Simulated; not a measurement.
# What goes wrong in a band-gap calculation: CuCl (Nantokite)

Aim: a reference run on CuCl (Nantokite), then inputs with one mistake each.

Calculated with an electronic-structure code; DFT, PBE, plane waves, PAW; PAW set soft_1.

The database entry behind the starting cell differs from later determinations by our own check (0.1 to 0.3 % short, probably kX units), so it need not match the best structure at ambient conditions.

## Step 1: The starting structure

The structure is cubic, space group F-43m (No. 216). Conventional cell: a = 5.406 Å, b = 5.406 Å, c = 5.406 Å, α = 90.00°, β = 90.00°, γ = 90.00°. Nearest to Cu lie 4 Cl at 2.34 Å. Nearest to Cl lie 4 Cu at 2.34 Å. Farther neighbours and most contacts between anions are not listed.

The cell and positions come from the Crystallography Open Database and are kept as given unless a step says otherwise.

## Step 2: The sound run: PBE bands

The cheap functional maps the bands first; the places of the edges decide which points the dearer methods must see.

Input file input.yaml:

```yaml
crystal:
  lattice:
    - [0.0, 2.70285, 2.70285]
    - [2.70285, 0.0, 2.70285]
    - [2.70285, 2.70285, 0.0]
  atoms:
    - { symbol: Cu, position: [0.0, 0.0, 0.0] }
    - { symbol: Cl, position: [0.25, 0.25, 0.25] }
kpoints:
  mp_grid: { grid: [8, 8, 8] }
  band_path:
    path:
      - [[0.0, 0.0, 0.0], [-0.5, -0.5, 0.0], [-0.375, -0.375, 0.25]]
      - [[-0.375, 0.0, 0.375], [0.0, 0.0, 0.0], [0.0, 0.0, 0.5], [-0.5, -0.25, 0.25], [-0.5, -0.5, 0.0]]
    npoints: 10
hamiltonian:
  xc: pbe
  pseudopotentials: { kind: paw, paw: { folder: soft_1 } }
scf:
  occupations: { method: fermi_dirac, width: 0.02 }
  n_extra_bands: 4
output:
  eigenvalues: true
  write_density: true
  write_potential: true
  elf: true
  volumetric_format: npy
```

The run is started by

```console
dft run input.yaml --threads 3 --pin off --max-ram 92160MiB --backend cuda --events-out ev --progress --plain --runs-dir out --devices 1 --max-vram 13GiB
```

Numbers of over 12 decimals in the logs are rounded to 6 here.

Output:

```text
scf.n_extra_bands = 4 over 13 filled bands (N_el = 26.0): the run solves 17 bands
GPUs: using 1 of 1 available (devices: 1).
Engine: dft, x86_64-unknown-linux-gnu
Pseudopotentials: kind: paw
Pseudopotential: Cu, paw, valence charge 19, recommended cutoff 420 eV (normal), soft_1/Cu.paw
Pseudopotential: Cl, paw, valence charge 7, recommended cutoff 420 eV (normal), soft_1/Cl.paw
Functional definition: PBE
  parameter kappa = 0.804
  parameter beta = 0.066725
  exchange = pbe_x(kappa = kappa, mu = beta*pi^2/3)
  correlation = pbe_c(beta = beta)
device memory: the entry about to start is reckoned to put 0.8 GiB on a device that reports 43.4 GiB free (of which the cap on the GPU budget leaves the run 13.0 GiB)
GPU FFT provider: cuFFT
GPU libraries: cuBLAS 13.8.2, cuFFT 12.4.0, cuSOLVER 12.3.4
Crystal: 2 atoms, lattice volume = 39.491 Å³
Basis set: ecut = 420 eV, 749 PW (Γ)
Bands: 17, of which v1, the nominal top of the filled ones, is band 13 counted from 1 (12 counted from 0)
Symmetry: 24 space group operations
Space group: F-43m (ITA 216), of the structure as read, at distance tolerance 3.4e-5 Å
k-points: 29 of 512 (time reversal used)
Non-local potential: Cu, projectors of the file, l = 0: 3, l = 1: 2, l = 2: 3, l = 3: 1
Non-local potential: Cl, projectors of the file, l = 0: 2, l = 1: 2, l = 2: 1
PAW form: soft (Blöchl's): semilocal exchange-correlation on the pseudo side does not see the compensation charge
PAW one-centre angular grid: Cu, 590 points (default); XC on 64 Gauss nodes
PAW one-centre angular grid: Cl, 110 points (default); XC on 64 Gauss nodes
Initial density: superposition of atomic densities (chi_scale 0.1, normalization cell, long waves kept (reshape's long-wave potential 0.00 eV rms))
Initial wavefunctions: pseudopotential atomic-orbital guess
GPU buffer pool allocated for 19683 grid points (all kernels)
GPU transforms: local potential and band sums: pruned to the plane-wave sphere, on 25×25×25
Functional: x = pbe(κ = 0.804, μ = 0.219515), c = pbe(β = 0.066725)
SCF iter   1: F=—  HF=-7706.286022 eV  |F-HF|=—  |Δ(HF+E_count)|=         —  Δρ=1.02e-1  dr2=3.37e0  ethr=3.10e-3  ⟨swp⟩=5.6  Hψ=2695  notcnv=0
preconditioner: auto → none  [insulator: Δε(μ)=1.816 eV  Ē_g=11.499 eV  σ=0.020 eV  W_gap=1.00  n_scr=14 (ndim 8)  ℏωp=25.1 eV  f_vac=0.098  D(μ)=0.00/eV (n_scr^D=0)  ε∞_Penn≈5.8]
SCF iter   2: F=—  HF=-7706.593952 eV  |F-HF|=—  |Δ(HF+E_count)|=   3.08e-1  Δρ=1.73e-1  dr2=6.92e0  ethr=3.10e-3  ⟨swp⟩=3.9  Hψ=1441  notcnv=0  recentre
preconditioner: auto → LDOS  [insulator: Δε(μ)=0.056 eV  Ē_g=9.574 eV  σ=0.020 eV  W_gap=0.59  n_scr=14 (ndim 8)  ℏωp=25.1 eV  f_vac=0.133  D(μ)=1.07/eV (n_scr^D=8)  ε∞_Penn≈7.9  β→1.0]
SCF iter   3: F=—  HF=-7705.550480 eV  |F-HF|=—  |Δ(HF+E_count)|=    1.04e0  Δρ=4.16e-2  dr2=4.99e-1  ethr=3.10e-3  ⟨swp⟩=3.0  Hψ=1306  notcnv=0
SCF iter   4: F=—  HF=-7705.429708 eV  |F-HF|=—  |Δ(HF+E_count)|=   1.21e-1  Δρ=4.64e-3  dr2=4.75e-3  ethr=1.92e-3  ⟨swp⟩=2.0  Hψ=970  notcnv=0
SCF iter   5: F=—  HF=-7705.452722 eV  |F-HF|=—  |Δ(HF+E_count)|=   2.30e-2  Δρ=1.52e-2  dr2=7.03e-2  ethr=1.83e-5  ⟨swp⟩=3.0  Hψ=1299  notcnv=0
SCF iter   6: F=—  HF=-7705.438431 eV  |F-HF|=—  |Δ(HF+E_count)|=   1.43e-2  Δρ=1.78e-3  dr2=7.50e-4  ethr=1.83e-5  ⟨swp⟩=3.2  Hψ=1249  notcnv=0
SCF iter   7: F=—  HF=-7705.438255 eV  |F-HF|=—  |Δ(HF+E_count)|=   1.76e-4  Δρ=5.08e-4  dr2=8.32e-5  ethr=2.89e-6  ⟨swp⟩=2.0  Hψ=869  notcnv=0
SCF iter   8: F=—  HF=-7705.438251 eV  |F-HF|=—  |Δ(HF+E_count)|=   4.62e-6  Δρ=2.01e-4  dr2=1.30e-5  ethr=3.20e-7  ⟨swp⟩=2.3  Hψ=662  notcnv=0
SCF iter   9: F=—  HF=-7705.438248 eV  |F-HF|=—  |Δ(HF+E_count)|=   2.34e-6  Δρ=3.47e-5  dr2=3.54e-7  ethr=4.99e-8  ⟨swp⟩=2.0  Hψ=637  notcnv=0
SCF iter  10: F=-7705.438248 eV  HF=-7705.438248 eV  |F-HF|=5.48e-9  |Δ(HF+E_count)|=   7.04e-8  Δρ=4.90e-6  dr2=5.76e-9  ethr=3.85e-10  ⟨swp⟩=3.7  Hψ=1561  notcnv=0
SCF 1 converged in 10 iterations: F = -7705.438248 eV  dr2 = 5.76e-9
[...]
device memory: the entry about to start is reckoned to put 0.9 GiB on a device that reports 44.1 GiB free (of which the cap on the GPU budget leaves the run 13.0 GiB)
NSCF: frozen V_eff on 62 k-points, pencils in batches of 32, up to order 76
SCF converged after 10 iterations
Free energy (F): -7705.438248 eV
Harris-Foulkes:  -7705.438248 eV  (|F-HF|=5.48e-9)
Internal energy: -7705.438248 eV  (E = F + TS)
E sigma→0 (E₀):  -7705.438248 eV
Fermi energy:    7.576662 eV
--- Per-component energies (eV) ---
  E_band       = -520.987285
  E_kinetic    = 412.639295
  E_local      = -6313.138762  (includes V_loc(G=0)·N_el)
  E_nonlocal   = 938.282010
  E_hartree    = 2703.666902
  E_xc         = -173.912562
  E_vxc        = -202.237056  (∫ρ·V_xc dr)
  E_paw        = -2485.176424  (= ΣΔE_a)
  E_vpaw       = -763.875440  (= ΣTr[D̂ρ^β])
  E_aug_tail   = 0.001132  (compensation charges beyond the density's cutoff)
  E_ewald      = -2787.799838
  E_smearing   = -0.000000  (= −TS)
  E_closure    = 0.000000  (closes the sum)
  Σ components = -7705.438248   (vs F -7705.438248, Δ=0.00e0)
--- Band table (eV; the first three rows and the last of 29) ---
  k-point 0: bands = [... 9 lower, 5.7970, 7.2934, 7.2934, 7.2934, 7.8351, 13.9404, 13.9404, 13.9404]
  k-point 1: bands = [... 9 lower, 5.7880, 6.9217, 7.2202, 7.2202, 8.4989, 13.6083, 14.1394, 14.1394]
  k-point 2: bands = [... 9 lower, 5.7887, 6.4517, 7.0365, 7.0365, 9.4948, 13.3035, 14.4425, 14.4425]
  k-point 28: bands = [... 9 lower, 5.7048, 5.9724, 6.1718, 6.5042, 12.3308, 12.4976, 14.6883, 15.0641]
```

Elapsed: 5.5 s, on 1 × NVIDIA H100 80GB HBM3 (shared by 6 runs) with 3 threads of AMD EPYC 7R13 (Zen 3), shared host; peak memory 0.9 GiB; 3 s of CPU time.

This step gave:

```yaml
filled_bands: 13
gap: 0.5417 eV
valence_top_at: Γ
conduction_bottom_at: Γ
least_direct_gap: 0.5417 eV
```

The gap is direct, at Γ.

## Step 3: Faulty input 1

input.yaml, the sections that differ from step 2:

```yaml
kpoints:
  mp_grid: { grid: [8, 8, 8] }
  band_path:
    path:
      - [0.0, 0.0, 0.0]
      - [-0.5, -0.5, 0.0]
      - [-0.375, -0.375, 0.25]
      - [-0.375, 0.0, 0.375]
      - [0.0, 0.0, 0.5]
      - [-0.5, -0.25, 0.25]
    npoints: 1
scf:
  occupations: { method: fermi_dirac, width: 1.0 }
  n_extra_bands: 12
# crystal, hamiltonian, output: as in step 2
```

Output:

```text
[...]
GPUs: using 1 of 1 available (devices: 1).
[...]
GPU FFT provider: cuFFT
GPU libraries: cuBLAS 13.8.2, cuFFT 12.4.0, cuSOLVER 12.3.4
Crystal: 2 atoms, lattice volume = 39.491 Å³
Basis set: ecut = 420 eV, 749 PW (Γ)
Bands: 25, of which v1, the nominal top of the filled ones, is band 13 counted from 1 (12 counted from 0)
[... 1 set-up line left out ...]
[...]
k-points: 29 of 512 (time reversal used)
[...]
GPU buffer pool allocated for 19683 grid points (all kernels)
[...]
SCF iter   1: F=—  HF=-7706.729892 eV  |F-HF|=—  |Δ(HF+E_count)|=         —  Δρ=8.28e-2  dr2=2.37e0  ethr=3.10e-3  ⟨swp⟩=5.3  Hψ=3130  notcnv=0
[...]
SCF iter  10: F=-7706.307478 eV  HF=-7706.307478 eV  |F-HF|=1.41e-8  |Δ(HF+E_count)|=   5.53e-7  Δρ=4.79e-6  dr2=1.12e-8  ethr=3.85e-10  ⟨swp⟩=5.3  Hψ=2832  notcnv=0
SCF 1 converged in 10 iterations: F = -7706.307478 eV  dr2 = 1.12e-8
[...]
NSCF: frozen V_eff on 6 k-points
SCF converged after 10 iterations
Free energy (F): -7706.307478 eV
[...]
Internal energy: -7703.778995 eV  (E = F + TS)
E sigma→0 (E₀):  -7705.043236 eV
Entropy (-TS):   -2.528483 eV (-1264.241 meV/atom)
Fermi energy:    8.731158 eV
[...]
--- Band table (eV; the first three rows and the last of 29) ---
  k-point 0: bands = [... 9 lower, 4.8618, 6.5514, 6.5514, 6.5514, 7.6763, 13.8181, 13.8181, 13.8181, ... 8 higher]
  k-point 1: bands = [... 9 lower, 4.8550, 6.1353, 6.4695, 6.4695, 8.3401, 13.4808, 14.0162, 14.0162, ... 8 higher]
  k-point 2: bands = [... 9 lower, 4.8567, 5.5705, 6.2693, 6.2693, 9.3510, 13.1758, 14.3134, 14.3134, ... 8 higher]
  k-point 28: bands = [... 9 lower, 4.7819, 5.0256, 5.2046, 5.6087, 12.1221, 12.3237, 14.5625, 14.9449, ... 8 higher]
```

The job ended after 6.8 s (1 × NVIDIA H100 80GB HBM3 (shared by 6 runs) with 3 threads; peak memory 0.9 GiB).

It printed:

| Quantity | Value |
| --- | --- |
| Fermi energy | 8.731 eV |
| gap | 1.125 eV |
| least direct gap | 1.125 eV |

Q: What is wrong here?

The run ended normally, though the input holds a fault or crude settings.

The fault: smearing of electronvolts. Such a width moves electrons across the gap and changes the density. The gap by band count reads 1.12 eV against 0.54 eV.

## Step 4: Faulty input 2

Edit input.yaml of step 3 so:

```diff
@@ -23,9 +23,8 @@
 scf:
-  occupations: { method: fermi_dirac, width: 1.0 }
-  n_extra_bands: 12
+  occupations: { method: fermi_dirac, width: 0.02 }
+  n_extra_bands: 4
+  max_iter: 60
 output:
   eigenvalues: true
-  write_density: true
-  write_potential: true
-  elf: true
-  volumetric_format: npy
+basis:
+  ecutwfc: 80
```

Output:

```text
Warning: basis.ecutwfc = 80 eV is below the records' recommended 420 eV, and the density's cutoff is lower with it unless basis.ecutrho_ratio is high enough to keep the records' density cutoff: compare with a run at a higher cutoff
Warning: basis.ecutrho_ratio 4 (ecutrho = 320 eV, dense FFT grid 12×12×12): the grid does not resolve the core-correction charge of Cl (measure 1.41 e/Å^2.5), Cu (0.26); warned from 0.08. The energy and each atom's force then go with where the atoms sit on the grid: [figures from the program's tests cut] If this deck is also warned that a cutoff or its ratio is below what is recommended, mend that before anything bel [...]
[...]
GPUs: using 1 of 1 available (devices: 1).
[...]
GPU FFT provider: cuFFT
GPU libraries: cuBLAS 13.8.2, cuFFT 12.4.0, cuSOLVER 12.3.4
Crystal: 2 atoms, lattice volume = 39.491 Å³
Basis set: ecut = 80 eV, 59 PW (Γ)
Bands: 17, of which v1, the nominal top of the filled ones, is band 13 counted from 1 (12 counted from 0)
[... 1 set-up line left out ...]
[...]
k-points: 29 of 512 (time reversal used)
[...]
GPU buffer pool allocated for 1728 grid points (all kernels)
GPU transforms: local potential and band sums: the whole-box path, slower on large boxes, on 12×12×12 (no pruned transform is built for box sides of 12 points)
[...]
SCF iter   1: F=—  HF=-7357.256875 eV  |F-HF|=—  |Δ(HF+E_count)|=         —  Δρ=2.05e0  dr2=1.09e3  ethr=3.10e-3  ⟨swp⟩=4.2  Hψ=3239  notcnv=0
[...]
SCF iter   9: F=-6684.779181 eV  HF=-6684.779181 eV  |F-HF|=2.18e-9  |Δ(HF+E_count)|=   8.32e-8  Δρ=2.19e-6  dr2=2.79e-9  ethr=3.85e-10  ⟨swp⟩=2.0  Hψ=773  notcnv=0
SCF 1 converged in 9 iterations: F = -6684.779181 eV  dr2 = 2.79e-9
[...]
SCF converged after 9 iterations
Free energy (F): -6684.779181 eV
[...]
Internal energy: -6684.779181 eV  (E = F + TS)
E sigma→0 (E₀):  -6684.779181 eV
Fermi energy:    9.775627 eV
[...]
--- Band table (eV; the first three rows and the last of 29) ---
  k-point 0: bands = [... 9 lower, 6.2955, 8.3877, 8.3877, 8.3877, 10.3375, 19.6505, 19.6505, 19.6505]
  k-point 1: bands = [... 9 lower, -0.6929, 6.8658, 8.1910, 8.1910, 11.1884, 18.7078, 19.3343, 19.3343]
  k-point 2: bands = [... 9 lower, -1.2265, 5.7078, 8.0810, 8.0810, 12.6847, 18.4319, 19.5647, 19.5647]
  k-point 28: bands = [... 9 lower, -2.8668, 4.4792, 7.4791, 7.7363, 14.8501, 15.8136, 18.5979, 19.5512]
```

Run time: 7.8 s. Hardware: 1 × NVIDIA H100 80GB HBM3 (shared by 6 runs) with 3 threads; peak memory 0.9 GiB; 3 s of CPU time.

It printed:

* Fermi energy: 9.776 eV
* gap: 1.187 eV
* least direct gap: 1.950 eV

What is wrong here?

The run ended normally, though the input holds a fault or crude settings.

The fault: cutoff far too low. The basis can't hold the pseudo-orbitals, so levels and energy are far off. The gap by band count reads 1.19 eV against 0.54 eV.

## Step 5: Faulty input 3

Edit input.yaml of step 4 so:

```diff
@@ -23,3 +23,3 @@
 scf:
-  occupations: { method: fermi_dirac, width: 0.02 }
+  occupations: { method: fermi_dirac, width: 0.05 }
   n_extra_bands: 4
@@ -28,3 +28,6 @@
   eigenvalues: true
-basis:
-  ecutwfc: 80
+  write_density: true
+  write_potential: true
+  elf: true
+  volumetric_format: npy
+total_charge: -1
```

Output:

```text
[...]
GPUs: using 1 of 1 available (devices: 1).
[...]
GPU FFT provider: cuFFT
GPU libraries: cuBLAS 13.8.2, cuFFT 12.4.0, cuSOLVER 12.3.4
Crystal: 2 atoms, lattice volume = 39.491 Å³
Basis set: ecut = 420 eV, 749 PW (Γ)
Bands: 18, of which v1, the nominal top of the filled ones, is band 14 counted from 1 (13 counted from 0)
[... 1 set-up line left out ...]
[...]
k-points: 29 of 512 (time reversal used)
[...]
GPU buffer pool allocated for 19683 grid points (all kernels)
[...]
SCF iter   1: F=—  HF=-7712.780104 eV  |F-HF|=—  |Δ(HF+E_count)|=         —  Δρ=9.15e-1  dr2=2.23e2  ethr=3.10e-3  ⟨swp⟩=5.5  Hψ=2864  notcnv=0
[...]
SCF iter  11: F=-7695.509532 eV  HF=-7695.509532 eV  |F-HF|=1.38e-10  |Δ(HF+E_count)|=   1.21e-9  Δρ=7.04e-7  dr2=1.05e-10  ethr=3.80e-11  ⟨swp⟩=1.0  Hψ=1475  notcnv=0
SCF 1 converged in 11 iterations: F = -7695.509532 eV  dr2 = 1.05e-10
[...]
SCF converged after 11 iterations
Free energy (F): -7695.509532 eV
[...]
Internal energy: -7695.506730 eV  (E = F + TS)
E sigma→0 (E₀):  -7695.508131 eV
Entropy (-TS):   -0.002801 eV (-1.401 meV/atom)
Fermi energy:    10.477394 eV
[...]
--- Band table (eV; the first three rows and the last of 29) ---
  k-point 0: bands = [... 10 lower, 7.0919, 7.0919, 7.0919, 7.1074, 13.4507, 13.4507, 13.4507, 18.3313]
  k-point 1: bands = [... 10 lower, 6.6510, 7.0155, 7.0155, 7.8658, 13.0601, 13.6558, 13.6558, 17.7535]
  k-point 2: bands = [... 10 lower, 6.2073, 6.8240, 6.8240, 8.8669, 12.6680, 13.9539, 13.9539, 17.5166]
  k-point 28: bands = [... 10 lower, 5.7288, 5.9398, 6.2696, 11.6194, 12.1795, 14.0704, 14.1886, 18.1517]
```

Wall time 10 s (1 × NVIDIA H100 80GB HBM3 (shared by 6 runs) with 3 threads); peak memory 0.9 GiB; 3.4 s of CPU time.

It printed:

```
Fermi energy : 10.48 eV
```

**Question.** What is wrong here?

The run ended normally, though the input holds a fault or crude settings.

The fault: a charged cell. The added or removed charge fills or empties states, and the cell is no longer the neutral crystal; it is another system.

## Step 6: Faulty input 4

Edit input.yaml of step 5 so:

```diff
@@ -23,11 +23,6 @@
 scf:
-  occupations: { method: fermi_dirac, width: 0.05 }
+  occupations: { method: fixed }
   n_extra_bands: 4
-  max_iter: 60
+  max_iter: 2
 output:
   eigenvalues: true
-  write_density: true
-  write_potential: true
-  elf: true
-  volumetric_format: npy
-total_charge: -1
```

Output:

```text
scf.n_extra_bands = 4 over 13 filled bands (N_el = 26.0): the run solves 17 bands
GPUs: using 1 of 1 available (devices: 1).
[... 9 set-up lines left out ...]
device memory: the entry about to start is reckoned to put 0.8 GiB on a device that reports 44.4 GiB free (of which the cap on the GPU budget leaves the run 13.0 GiB)
GPU FFT provider: cuFFT
GPU libraries: cuBLAS 13.8.2, cuFFT 12.4.0, cuSOLVER 12.3.4
Crystal: 2 atoms, lattice volume = 39.491 Å³
Basis set: ecut = 420 eV, 749 PW (Γ)
Bands: 17, of which v1, the nominal top of the filled ones, is band 13 counted from 1 (12 counted from 0)
[... 2 set-up lines left out ...]
k-points: 29 of 512 (time reversal used)
[... 7 set-up lines left out ...]
GPU buffer pool allocated for 19683 grid points (all kernels)
GPU transforms: local potential and band sums: pruned to the plane-wave sphere, on 25×25×25
[... 1 set-up line left out ...]
SCF iter   1: F=—  HF=-7706.288609 eV  |F-HF|=—  |Δ(HF+E_count)|=         —  Δρ=1.01e-1  dr2=3.33e0  ethr=3.10e-3  ⟨swp⟩=6.4  Hψ=5590  notcnv=0
preconditioner: auto → none  [insulator: Δε(μ)=1.816 eV  Ē_g=11.499 eV  n_scr=14 (ndim 8)  ℏωp=25.1 eV  f_vac=0.098  ε∞_Penn≈5.8]
SCF iter   2: F=—  HF=-7706.557967 eV  |F-HF|=—  |Δ(HF+E_count)|=   2.69e-1  Δρ=1.70e-1  dr2=6.70e0  ethr=3.10e-3  ⟨swp⟩=4.8  Hψ=4551  notcnv=0  recentre
Error: did not converge after 2 iterations: dr2 = 6.70e0 (threshold 1.00e-7), under the density mixer `msr1`, which `scf.mixing.algorithm: auto` chose by the deck's other keys (type `scf.mixing.algorithm: msr1` to keep it); at k-index 0, counted from 0 in this SCF's own list of k-points, the highest band that the last eigensolve's fill by count filled, 9.073534 eV, and the lowest that it left empty, 9.073534 eV, lay  [...]
```

It took 7.3 s on 1 × NVIDIA H100 80GB HBM3 (shared by 6 runs) with 3 threads; peak memory 0.85 GiB.

**Question.** What is wrong here?

No converged result was reached; the numbers in the log don't describe the system.

The program's message: “Error: did not converge after 2 iterations: dr2 = 6.70e0 (threshold 1.00e-7), under the density mixer `msr1`, which `scf.mixing.algorithm: auto` chose by the deck's other keys (type `scf.mixing.algori …”

The fault: too few SCF iterations. The loop ends before the density is self-consistent.

## Step 7: Outcome

| Property | Result |
| --- | --- |
| sound run | gap 0.54 eV |
| smearing of electronvolts | converged, gap 1.12 eV |
| cutoff far too low | converged, gap 1.19 eV |
| a charged cell | converged |
| too few SCF iterations | not converged |

2 of the 4 faulty inputs ran to the end and printed a gap: a normal exit is no proof of a sound input, and warnings, forces and pressure in the log are worth a look.

[Paths, hosts, dates, memory and timing lines, banners, echoed tables and standing remarks are left out of the program output.]

[Logs are printed without paths, hosts, clocks, repeated set-up lines and the standing remarks that a program may print on its own settings, such as how far it seeks lower states.]

[Runs of the session that timed out or met a known fault of the program may be left out.]

[Cells called generated may have been cut or substituted from an entry of the Crystallography Open Database or the Materials Project.]

[Hosts, paths, dates, database ids (printed as entryN), source tags and the programs' standing remarks are cut or masked in the printed files.]
